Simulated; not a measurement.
# The self-interstitial Ga_i (4-fold void) in GaN (F-43m) at charge +3, part 2 of 2

Aim: the structure, spin and electronic states of Ga_i (4-fold void) in GaN (F-43m) with charge +3. The model is a cell of 54 host atoms with 1 Ga put in.

Plane-wave PAW DFT, r2SCAN; relaxation and single points of a defect supercell at fixed charge in a uniform background.

So far. Step 3 (Levels and charges at this geometry): Under r2SCAN at the first k-point of a 2×2×2 shifted mesh, the highest filled state is spread over 30 of 55 atoms, and the lowest empty one, 2.69 eV above it, is spread over 46 of 55 atoms.

## Step 4: A variation

Level of this step: plane-wave PAW DFT, r2SCAN; relaxation of a defect supercell at fixed charge, one choice changed; PAW set soft_1.

The first relaxation is repeated from another random start, with a change in its input.

The input, qp3.try0/input.yaml:

```yaml
crystal:
  lattice:
    - [0.0, 2.24909694, 2.24909694]
    - [2.24909694, 0.0, 2.24909694]
    - [2.24909694, 2.24909694, 0.0]
  atoms:
    - { symbol: Ga, position: [0.0, 0.0, 0.0] }
    - { symbol: "N", position: [0.25, 0.25, 0.25] }
  supercell: [3, 3, 3]
  defects:
    - { interstitial: { symbol: Ga, position: [0.166667, 0.833333, 0.833333] } }
total_charge: 3
basis:
  ecutwfc: 500
  xc_grid: 2
hamiltonian:
  xc: r2scan
  pseudopotentials: { kind: paw, paw: { folder: soft_1 } }
kpoints:
  mp_grid: { grid: [2, 2, 2], shift: [0.5, 0.5, 0.5] }
scf:
  occupations: { method: fixed }
  max_iter: 80
output:
  forces: true
  charged_corrections:
    epsilon: 6.0
    static_epsilon: 10.56
    defect_position: [0.166667, 0.833333, 0.833333]
relax:
  f_tol: 0.05
  max_steps: 40
  random_displacement: { amplitude: 0.05, seed: 869 }
```

Started as:

```
dft run input.yaml --threads 4 --pin off --max-ram 15073MiB --backend cpu --events-out ev --progress --plain --runs-dir out
```

Numbers of over 12 decimals in the logs are rounded to 6 here.

The log of the run:

```text
[...]
Crystal: 55 atoms, lattice volume = 614.353 Å³
Basis set: ecut = 500 eV, 15593 PW (Γ), exchange–correlation on 144×144×144 points (8 copies of the dense FFT grid, shifted against one another)
Bands: 303, of which v1, the nominal top of the filled ones, is band 248 counted from 1 (247 counted from 0)
Symmetry: 1 space group operations
k-points: 4 of 8 (time reversal used)
[...]
SCF iter   1: F=—  HF=-116596.003851 eV  |F-HF|=—  |Δ(HF+E_count)|=         —  Δρ=1.34e-1  dr2=7.76e1  dr2_τ=7.40e0  ethr=3.10e-3  ⟨swp⟩=4.2  Hψ=3506  notcnv=0  defer=210
[...]
SCF iter   9: F=-116576.402139 eV  HF=-116576.402142 eV  |F-HF|=2.77e-6  |Δ(HF+E_count)|=   4.47e-7  Δρ=2.54e-5  dr2=3.63e-6  dr2_τ=5.04e-7  ethr=5.08e-9  ⟨swp⟩=4.0  Hψ=3220  notcnv=0
SCF 1 converged in 9 iterations: F = -116576.402139 eV  dr2 = 3.63e-6
[...]
relax step   1: F+E_penalty+E_count = -116576.40213940 eV  Δ(F+E_penalty+E_count) = +0.000e0 eV  max|allowed force component| = 6.739e0 eV/Å  Δτ_max = 0.0000 Å  (9 SCF iters, dr2 threshold 6.25e-5 eV, accepted)
[...]
relax step   2: F+E_penalty+E_count = -116580.55552510 eV  Δ(F+E_penalty+E_count) = -4.153e0 eV  max|allowed force component| = 2.681e0 eV/Å  Δτ_max = 0.1383 Å  (7 SCF iters, dr2 threshold 1.00e-4 eV, accepted)
[...]
relax step   4: F+E_penalty+E_count = -116581.43610468 eV  Δ(F+E_penalty+E_count) = -7.736e-3 eV  max|allowed force component| = 2.382e-2 eV/Å  Δτ_max = 0.0119 Å  (8 SCF iters, accepted)
NSCF: frozen V_eff on 4 k-points
[...]
atom  14  N     -0.02381613    -0.02127141     0.02087555
  [... 3 atoms left out ...]
  atom  18  N      0.01457425     0.01867581     0.01663588
  [... 4 atoms left out ...]
  atom  23  Ga     0.00288057    -0.00038522    -0.00257328
  [... 7 atoms left out ...]
  atom  31  Ga     0.00183464    -0.00066995    -0.00175045
  [... 3 atoms left out ...]
  atom  35  Ga     0.00281099     0.00113012     0.00142781
  atom  36  N      0.01866159    -0.01836170    -0.02260142
  [... 18 atoms left out ...]
  atom  55  Ga     0.00164669    -0.00038801     0.00025068
  max |Σ_I F_I| component: 1.53e-3 eV/Å
--- Charged-cell corrections in eV (Makov–Payne, q = +3.000 e, ε = 10.560) ---
[...]
E_corr1          = +2.084814  (monopole, q²α_M/2εL)
[...]
--- Band table (eV) ---
[...]
[... further k-points left out ...]
--- Relaxed structure (4 steps of the walk, 4 accepted, 0 SCFs on fresh bases) ---
  F+E_penalty+E_count = -116581.43610468 eV   max|allowed force component| = 2.382e-2 eV/Å
  atoms:
    - { symbol: Ga, position: [-0.018400, 0.017687, 0.018224] }
    - { symbol: N, position: [0.084475, 0.085283, 0.085771] }
    [... 2 atoms left out ...]
    - { symbol: Ga, position: [-0.018362, 0.017672, 0.649309] }
    - { symbol: N, position: [0.084351, 0.078382, 0.752056] }
    [... 6 atoms left out ...]
    - { symbol: Ga, position: [-0.018458, 0.648820, 0.018227] }
    - { symbol: N, position: [0.084291, 0.751544, 0.078951] }
    [... 3 atoms left out ...]
    - { symbol: N, position: [0.084271, 0.751545, 0.752044] }
    [... 4 atoms left out ...]
    - { symbol: Ga, position: [0.350530, 0.017690, 0.649287] }
    [... 7 atoms left out ...]
    - { symbol: Ga, position: [0.350527, 0.648816, 0.018174] }
    [... 3 atoms left out ...]
    - { symbol: Ga, position: [0.350441, 0.648810, 0.649298] }
    - { symbol: N, position: [0.411203, 0.751568, 0.752003] }
    [... 18 atoms left out ...]
    - { symbol: Ga, position: [0.166052, 0.833222, 0.833785] }
[key lines of the parts left out:]
SCF converged after 2 iterations
Free energy (F): -116581.436105 eV
Fermi energy:    9.710927 eV
```

The job ended after 4.1 min (4 threads of Arm Neoverse V2, shared host; peak memory 4.7 GiB).

What was changed: loose forces. The energy stays within 0.1 meV, so this change doesn't matter here.

From the caveats of place-levels on the r2SCAN run of this state at a 2×2×2 shifted mesh, each cut to its opening words:

- charge +3: it parts from the run at its places by a charge that spreads by about 2.2 Å along one vector (1.3 Å or more is wide), by its potential at epsilon 6, taken for [...]
- charge +3: its alignment with the host at atomic sites is doubtful: the mean over the far sites moves by -0.1288 eV from their farther parts to their nearer, more than [...]

## Step 5: What came out

- charge: +3
- total moment: none, the run has no spin polarisation
- energy gained in the first finished relaxation of this state as set up: 6.55 eV, from the start as set up
- largest displacement from the places given at the start: 0.24 Å
- neighbours of Ga55: N 1.91, N 1.91, N 1.91, N 1.91, Ga 2.49, Ga 2.49, Ga 2.49, Ga 2.49, Ga 2.49, Ga 2.49 Å
- highest filled state at the first k-point: spread over 30 of 55 atoms
- lowest empty state at the first k-point: 2.69 eV above it, spread over 46 of 55 atoms

What this shows: At charge +3 the cell relaxes by 6.55 eV from its start (a figure that depends in part on that start) in its first finished relaxation; after the last one (r2SCAN) atoms stand up to 0.24 Å from the places given at the start; at the first k-point the highest filled state is spread over 30 of 55 atoms and the lowest empty one lies 2.69 eV above it. place-levels (r2SCAN) holds charge +3 at 0 μB, and puts (+3/+2) at 2.22 eV (with band filling) (no change of the lowest state) above the valence top, with a gap of 2.17 eV. The energy fell by 6.546 eV from the randomly displaced start; against the sites as typed, Ga35 ends farthest off, by 0.24 Å, once the mean shift is taken out. Against a neutral run at the same places, place-levels reads the difference in charge as wide (2.25 Å where it is widest against the cell, wide from 1.35 Å); the carrier so read can be that of either run. Limits: r2SCAN makes the gap too small and tends to spread out bound carriers.

[Logs are printed without paths, hosts, clocks, repeated set-up lines and the standing remarks that a program may print on its own settings, such as how far it seeks lower states.]

[Hosts, paths, dates, database ids (printed as entryN), source tags and the programs' standing remarks are cut or masked in the printed files.]

[A defect's name tells the site on which it was built; relaxed atoms can leave that site.]

[For some hosts the program warned that the k-mesh of the response run may be too coarse for force constants and the static dielectric constant; such warnings are not shown here.]
